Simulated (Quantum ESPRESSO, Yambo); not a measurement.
# Excitons of MoSe2 (P6_3/mmc) on ever denser meshes, part 2 of 3

Aim: follow the lowest exciton of MoSe2 (P6_3/mmc) as the mesh is refined.

Quantum ESPRESSO 7.5 and Yambo 5.3.0; PBE and many-body steps on it, plane waves. Known limits of the many-body steps: not at the basis limit; no spin-orbit coupling in some runs; coarse k mesh; bindings not settled in the k mesh.

So far. Step 4 (Screening and self-energy, 3×3×1 mesh, 158 bands …): The gap on the mesh goes from 1.18 eV to 1.73 eV, a correction of +0.55 eV. Step 5 (Empty states on the mesh, 3×3×1 mesh, 180 bands): On this mesh the gap is 1.159 eV.

The database entry behind the starting cell has ideal inner coordinates that were not refined, so it need not match the best structure at ambient conditions.

## Step 7: Excitons

Light makes an electron and a hole together. The Bethe-Salpeter equation adds their screened attraction and their exchange, in a window of bands around the gap.

This step: Bethe-Salpeter equation on PBE with a scissors shift with spin-orbit coupling, plane waves, norm-conserving pseudopotentials.

Input file bse3.in:

```
optics
bss
bse
em1s
dipoles
rim_cut
RandQpts= 1000000
RandGvec= 1 RL
Chimod= "HARTREE"
BSKmod= "SEX"
BSEmod= "resonant"
BSSmod= "d"
BSENGexx= 20 Ry
BSENGBlk= 4 Ry
% BSEQptR
 1 | 1 |
%
% BSEBands
 119 | 134 |
%
% BEnRange
 0 | 4 | eV
%
% BDmRange
 0.1 | 0.1 | eV
%
BEnSteps= 81
% BLongDir
 1 | 0 | 0 |
%
% BndsRnXs
 89 | 180 |
%
NGsBlkXs= 4 Ry
% LongDrXs
 1 | 1 | 1 |
%
% KfnQP_E
 0.548 | 1.0 | 1.0 |
%
WRbsWF
FFTGvecs= 47 Ry
```

The run is started by

```console
OMP_NUM_THREADS=4 mpirun -n 2 yambo -F bse3.in -J bse3 -C bse3 > bse3.log
```

Log:

```text
 Yambo, version 5.3.0

 [02] CORE Variables Setup
 =========================

  [... cell, symmetries and grids as in the set-up ...]

  [02.05] Energies & Occupations
  ==============================

  [X] === General ===
  [X] Electronic Temperature                        :  0.000000  0.000000 [eV K]
  [X] Bosonic    Temperature                        :  0.000000  0.000000 [eV K]
  [X] Finite Temperature mode                       : no
  [X] El. density                                   :  0.10267E+25 [cm-3]
  [X] Fermi Level                                   :  13.58778 [eV]

  [X] === Gaps and Widths ===
  [X] Conduction Band Min                           :  1.158846 [eV]
  [X] Valence Band Max                              :  0.000000 [eV]
  [X] Filled Bands                                  :  124
  [X] Empty Bands                                   :  125  180
  [X] Direct Gap                                    :  1.393588 [eV]
  [X] Direct Gap localized at k                     :  3
  [X] Indirect Gap                                  :  1.158846 [eV]
  [X] Indirect Gap between kpts                     :  1  3
  [X] Last valence band width                       :  1.225442 [eV]
  [X] 1st conduction band width                     :  1.185452 [eV]

 [03] Transferred momenta grid and indexing
 ==========================================

 [BZ sampling] Q-grid is User defined and/or read from the database

 IBZ Q-points                                      :  3
 BZ  Q-points                                      :   9

 K/Q-points units:
 rlu = crystal or reduced units; cc = cartesian coordinates; iku = interal k-units

 Q [1]          [rlu]:  0.000000  0.000000  0.000000
 Q [2]          [rlu]: -0.83903E-17  0.33333       0.0000
 Q [3]          [rlu]:  0.333333  0.333333  0.000000

  [03.01] X + BSE indexes
  =======================

   [03.01.01] Sigma indexes
   ========================

 [04] Coloumb potential Random Integration (RIM)
 ===============================================

  [04.01] RIM initialization
  ==========================

  * Diagonal components only detected *

  8 x (sBL volume)        :  0.270524 [a.u.]
  sBZ random points       :  1000000
  Points outside the sBZ  :   7981908
  RL volume               :  0.304340 [a.u.]
  Integrated volume       :  0.305030 [a.u.]

  [04.02] RIM integrals
  =====================

  Gamma point sphere radius             :  0.117315 [a.u.]
  Points outside the sphere             :   799865
  [Int_sBZ(q=0) 1/q^2]*(Vol_sBZ)^(-1/3) =:  7.613050
                                 should be <:  7.795600

  Summary of Coulomb integrals for non-metallic bands |Q|[au] RIM/Bare

  Q [1] 0.100000E-4 0.976583 * Q [2] 0.389222 1.110879
  Q [3] 0.674152 1.037922

 [05] External/Internal QP corrections
 =====================================

 [QP_apply] Action to be applied: USER defined scissor

  [05.01]  QP corrections report
  ==============================

  [K+QP] === General ===
  [K+QP] Electronic Temperature                     :  0.000000  0.000000 [eV K]
  [K+QP] Bosonic    Temperature                     :  0.000000  0.000000 [eV K]
  [K+QP] Finite Temperature mode                    : no
  [K+QP] El. density                                :  0.10267E+25 [cm-3]
  [K+QP] Fermi Level                                :  0.000000 [eV]

  [K+QP] === Gaps and Widths ===
  [K+QP] Conduction Band Min                        :  1.706846 [eV]
  [K+QP] Valence Band Max                           :  0.000000 [eV]
  [K+QP] Filled Bands                               :  124
  [K+QP] Empty Bands                                :  125  180
  [K+QP] Direct Gap                                 :  1.941588 [eV]
  [K+QP] Direct Gap localized at k                  :  3
  [K+QP] Indirect Gap                               :  1.706846 [eV]
  [K+QP] Indirect Gap between kpts                  :  1  3
  [K+QP] Last valence band width                    :  1.225442 [eV]
[...]

 [11] Game Over & Game summary
```

Numbers from this step:

```yaml
transitions_in_the_window: 540
direct_gap_of_the_transition_levels: 1.942 eV
lowest_state: 1.482 eV
first_strong_exciton_over_a_fiftieth_of_the_strongest_listed: 1.509 eV
binding_of_the_lowest_state_below_the_direct_gap: 0.4597 eV
coulomb_term_of_one_mesh_cell: 0.2596 eV
```

The binding is 1.8 times the screened Coulomb term of one mesh cell (0.26 eV), so it is not shown settled.

The lowest state lies at 1.482 eV, 0.460 eV under the direct gap.

Lines within 3 meV are set at the lowest of them, and the highest group, which the list may cut short, is left out. Exciton lines, with heights relative to the strongest:

| position (eV) | lines merged | strength, relative |
| --- | --- | --- |
| 1.482 | 4 | 0.0 |
| 1.509 | 4 | 38 |
| 1.629 | 4 | 0.0 |
| 1.726 | 4 | 100 |
| 2.013 | 4 | 0.0 |

Field along x; broadening 0.1 eV; transition window only. Limits: finite bands, cutoff and mesh; coarse k mesh; exciton not shown settled in the k mesh. ε₂ against photon energy; read off at these points:

| photon energy (eV) | BSE | no electron-hole interaction |
| --- | --- | --- |
| 0.00 | 0.270 | 0.197 |
| 0.10 | 0.301 | 0.215 |
| 0.20 | 0.338 | 0.236 |
| 0.30 | 0.384 | 0.261 |
| 0.45 | 0.472 | 0.307 |
| 0.55 | 0.552 | 0.345 |
| 0.65 | 0.654 | 0.391 |
| 0.75 | 0.792 | 0.448 |
| 0.85 | 0.983 | 0.519 |
| 0.95 | 1.26 | 0.609 |
| 1.10 | 2 | 0.802 |
| 1.20 | 2.98 | 0.992 |
| 1.30 | 5.05 | 1.26 |
| 1.40 | 10.4 | 1.68 |
| 1.50 | 21.5 | 2.36 |
| 1.60 | 23.5 | 3.61 |
| 1.75 | 40.3 | 8.86 |
| 1.85 | 18.1 | 21.1 |
| 1.95 | 9.57 | 39.3 |
| 2.05 | 7.26 | 23.1 |
| 2.15 | 4.64 | 21.4 |
| 2.25 | 3.28 | 27.3 |
| 2.40 | 2.60 | 8.75 |
| 2.50 | 2.68 | 4.89 |
| 2.60 | 3.29 | 3.49 |
| 2.70 | 4.96 | 3.02 |
| 2.80 | 9.16 | 2.96 |
| 2.90 | 15.5 | 3.70 |
| 3.05 | 28.4 | 8.38 |
| 3.15 | 20.8 | 8.91 |
| 3.25 | 16.9 | 8.99 |
| 3.35 | 20.4 | 13.8 |
| 3.40 | 23.0 | 18.1 |
| 3.45 | 20.4 | 24.8 |
| 3.55 | 12.7 | 37.4 |
| 3.70 | 10.3 | 21.1 |
| 3.80 | 8.93 | 13.0 |
| 3.90 | 5.11 | 10.1 |
| 4.00 | 2.87 | 8.64 |

## Step 8: Empty states on the mesh, 6×6×2 mesh, 180 bands

This step: Quantum ESPRESSO 7.5; DFT, PBE with spin-orbit coupling, plane waves, norm-conserving pseudopotentials.

Input file pw.in:

```
&control
  calculation = 'nscf'
  prefix = 'x'
  outdir = 'o'
  pseudo_dir = 'pseudo'
/
&system
  ibrav = 0
  nat = 6
  ntyp = 2
  ecutwfc = 104.0
  nbnd = 180
  force_symmorphic = .true.
  noncolin = .true.
  lspinorb = .true.
/
&electrons
  conv_thr = 1e-9
  electron_maxstep = 80
  diago_full_acc = .true.
  diago_thr_init = 5e-6
/
ATOMIC_SPECIES
  Mo 95.95 Mo.upf
  Se 78.971 Se.upf
CELL_PARAMETERS angstrom
  3.2880000000 0.0000000000 0.0000000000
  -1.6440000000 2.8474915276 0.0000000000
  0.0000000000 0.0000000000 12.9000000000
ATOMIC_POSITIONS crystal
  Mo 0.3333333333 0.6666666667 0.2500000000
  Mo 0.6666666667 0.3333333333 0.7500000000
  Se 0.3333333333 0.6666666667 0.6202353616
  Se 0.6666666667 0.3333333333 0.1202353616
  Se 0.3333333333 0.6666666667 0.8797646383
  Se 0.6666666667 0.3333333333 0.3797646384
K_POINTS automatic
  6 6 2 0 0 0
```

The run is started by

```console
OMP_NUM_THREADS=1 mpirun -n 8 pw.x -nk 4 -in pw.in > pw.out
```

Log:

```text
[banner, memory and clock lines left out]
Program PWSCF v.7.5 starts

     Atomic positions and unit cell read from directory:
     o/x.save/

     Message from routine setup:
     using ibrav=0 with symmetry is DISCOURAGED, use correct ibrav instead

     bravais-lattice index     =            0
     lattice parameter (alat)  =       6.2134  a.u.
     unit-cell volume          =     815.0431 (a.u.)^3
     number of atoms/cell      =            6
     number of atomic types    =            2
     number of electrons       =       124.00
[...]
-132.0781-132.0781-132.0781-132.0781-132.0781-132.0781-132.0781-132.0781
  -132.0460-132.0460-132.0460-132.0460-132.0460-132.0460-132.0460-132.0460
[...]
-33.7990 -33.7990 -33.7987 -33.7987 -23.3447 -23.3447 -23.3447 -23.3447
     [... 11 further rows ...]
    26.2250  26.2250  27.0719  27.0719  27.2039  27.2039  27.2808  27.2808
    27.5635  27.5635  27.6938  27.6938

          k = 0.0000 0.1925-0.1274 ( 14566 PWs)   bands (ev):

     [... further k-points ...]

     highest occupied, lowest unoccupied level (ev):    13.5878   14.4211

     XML data file, pseudopotentials, collected wavefunctions
```

Wall time 2 min (8 MPI ranks); peak memory 2.5 GiB; 14 min of CPU time.

This step gave:

```
gap                                                           : 0.8333 eV
k of the valence top                                          : 0, 0, 0
k of the conduction bottom                                    : 0.1667, 0.1667, 0
least direct gap                                              : 1.394 eV
k points computed                                             : 14
lowest point of the top converged band, above the valence top : 14.11 eV
```

On this mesh the gap is 0.833 eV.

## Step 9: Conversion and set-up

This step: Yambo 5.3.0; conversion and set-up on PBE with spin-orbit coupling, plane waves, norm-conserving pseudopotentials.

The run is started by

```console
(cd o/x.save; p2y > p2y.log; mv SAVE ../..); yambo > setup.log
```

Log:

```text
 Yambo, version 5.3.0

 [02] CORE Variables Setup
 =========================

  [02.01] Unit cells
  ==================

  Cell kind             :  HCP
  Atoms in the cell     :  Mo  Se
  number of Mo atoms    :  2
  number of Se atoms    :   4

  List of atomic masses
  Mass of Mo    :  95.95000
  Mass of Se    :  78.97100

  List of atomic coordinates    : [cc]
  Mo1       : -0.31067E-09   3.5873       6.0944      order 1
  Mo2       :   3.10671   1.79366  18.28310  order 2
  Se1       : -0.31067E-09   3.5873       15.120      order 3
[...]
Q [ 1]         [rlu]:  0.000000  0.000000  0.000000
 Q [ 2]         [rlu]:  0.000000  0.000000 -0.500000
 Q [ 3]         [rlu]: -0.41951E-17  0.16667       0.0000
[...]
Q [ 8]         [rlu]:  0.12585E-16 -0.50000     -0.50000
 Q [ 9]         [rlu]:  0.166667  0.166667  0.000000
 Q [10]         [rlu]:  0.166667  0.166667 -0.500000
 Q [11]         [rlu]:  0.166667  0.333333  0.000000
 Q [12]         [rlu]:  0.166667  0.333333 -0.500000
 Q [13]         [rlu]:  0.333333  0.333333  0.000000
 Q [14]         [rlu]:  0.333333  0.333333 -0.500000

  [03.01] X indexes
  =================

   [03.01.01] Sigma indexes
   ========================

 [06] Game Over & Game summary
```

Hardware: 1 MPI rank.

## Step 10: k mesh (6×6×2)

This step: Bethe-Salpeter equation on PBE with a scissors shift with spin-orbit coupling, plane waves, norm-conserving pseudopotentials.

bse5.in, as its differences from bse3.in of step 7:

```diff
@@ -18,3 +18,3 @@
 % BSEBands
- 119 | 134 |
+ 121 | 132 |
 %
```

The run is started by

```console
OMP_NUM_THREADS=4 mpirun -n 2 yambo -F bse5.in -J bse5 -C bse5 > bse5.log
```

Log:

```text
 Yambo, version 5.3.0

 [02] CORE Variables Setup
 =========================

  [... cell, symmetries and grids as in the set-up ...]

  [02.05] Energies & Occupations
  ==============================

  [X] === General ===
  [X] Electronic Temperature                        :  0.000000  0.000000 [eV K]
  [X] Bosonic    Temperature                        :  0.000000  0.000000 [eV K]
  [X] Finite Temperature mode                       : no
  [X] El. density                                   :  0.10267E+25 [cm-3]
  [X] Fermi Level                                   :  13.58778 [eV]

  [X] === Gaps and Widths ===
  [X] Conduction Band Min                           :  0.833343 [eV]
  [X] Valence Band Max                              :  0.000000 [eV]
  [X] Filled Bands                                  :  124
  [X] Empty Bands                                   :  125  180
  [X] Direct Gap                                    :  1.393588 [eV]
  [X] Direct Gap localized at k                     :  13
  [X] Indirect Gap                                  :  0.833343 [eV]
  [X] Indirect Gap between kpts                     :   1   9
  [X] Last valence band width                       :  1.283149 [eV]
  [X] 1st conduction band width                     :  1.530266 [eV]

 [03] Transferred momenta grid and indexing
 ==========================================

 [BZ sampling] Q-grid is User defined and/or read from the database

 IBZ Q-points                                      :  14
 BZ  Q-points                                      :   72

 K/Q-points units:
 rlu = crystal or reduced units; cc = cartesian coordinates; iku = interal k-units

 Q [ 1]         [rlu]:  0.000000  0.000000  0.000000
 Q [ 2]         [rlu]:  0.000000  0.000000 -0.500000
[...]
X matrix size                                    :   99
  X band range                                     :   89  180
  X e/h energy range                               : -1.000000 -1.000000 [eV]
  X Time ordering                                  : T
  X Hxc Kernel                                     : HARTREE
  X Drude frequency                                :  0.000000  0.000000
  X poles                                          :  100.0000 [o/o]
  RL vectors in the sum                            :   4433
  [r,Vnl] included                                 : yes
  Field direction                                  :  0.577350E-5  0.577350E-5  0.577350E-5
  BZ energy Double Grid                            : no
  BZ energy DbGd points                            : 0
  BZ Q point size factor                           : -1.000000
  X Optical Averaged directions                    : none

 [08] Bethe Salpeter Equation driver
 ===================================

  [08.01] Bethe Salpeter Equation @q1
  ===================================

   [08.01.01] Transition pre-analysis @q1
   ======================================

   [08.01.02] Transition Groups build-up @q1
   =========================================

   [BSK] Transition groups (total):  28
   [BSK] Size (resonant):  2304
   [BSK]         (total):  2304
   [BSK] N. of matrices :  1

   [08.01.03] Loading Dipoles @q1
   ==============================

   [08.01.04] Independent Particles properties @q1
   ===============================================

   ==========================================================

   [BSE] Exchange components :  1265
   [BSE] Correlation components :    99   889

    [08.01.05.01] Screened interaction header I/O
    =============================================

    [08.01.05.02] Main kernel loop
    ==============================

    [08.01.05.03] Wave-Function Phases
    ==================================

    [BSE] WF phases found       :  43.55159 [o/o]

   [08.01.06] BSE solver(s) @q1
   ============================

   [08.01.07] Diago Solver @q1
   ===========================

 [11] Game Over & Game summary
```

This step gave:

| Quantity | Value |
| --- | --- |
| transitions in the window | 2304 |
| direct gap of the transition levels | 1.942 eV |
| lowest state | 1.732 eV |
| first strong exciton (over a fiftieth of the strongest listed) | 1.732 eV |
| binding of the lowest state below the direct gap | 0.2094 eV |
| Coulomb term of one mesh cell | 0.1427 eV |

The binding is 1.5 times the screened Coulomb term of one mesh cell (0.14 eV), so it is not shown settled.

The lowest state lies at 1.732 eV, 0.209 eV under the direct gap.

The window of bands is narrower than in the first exciton run, so this row is not like for like with it.

[end of part 2 of 3]

[Paths, hosts, dates, memory and timing lines, banners, echoed tables and standing remarks are left out of the program output.]

[Logs are printed without paths, hosts, clocks, repeated set-up lines and the standing remarks that a program may print on its own settings, such as how far it seeks lower states.]

[Runs of the session that timed out or met a known fault of the program may be left out.]

[Hosts, paths, dates, database ids (printed as entryN), source tags and the programs' standing remarks are cut or masked in the printed files.]
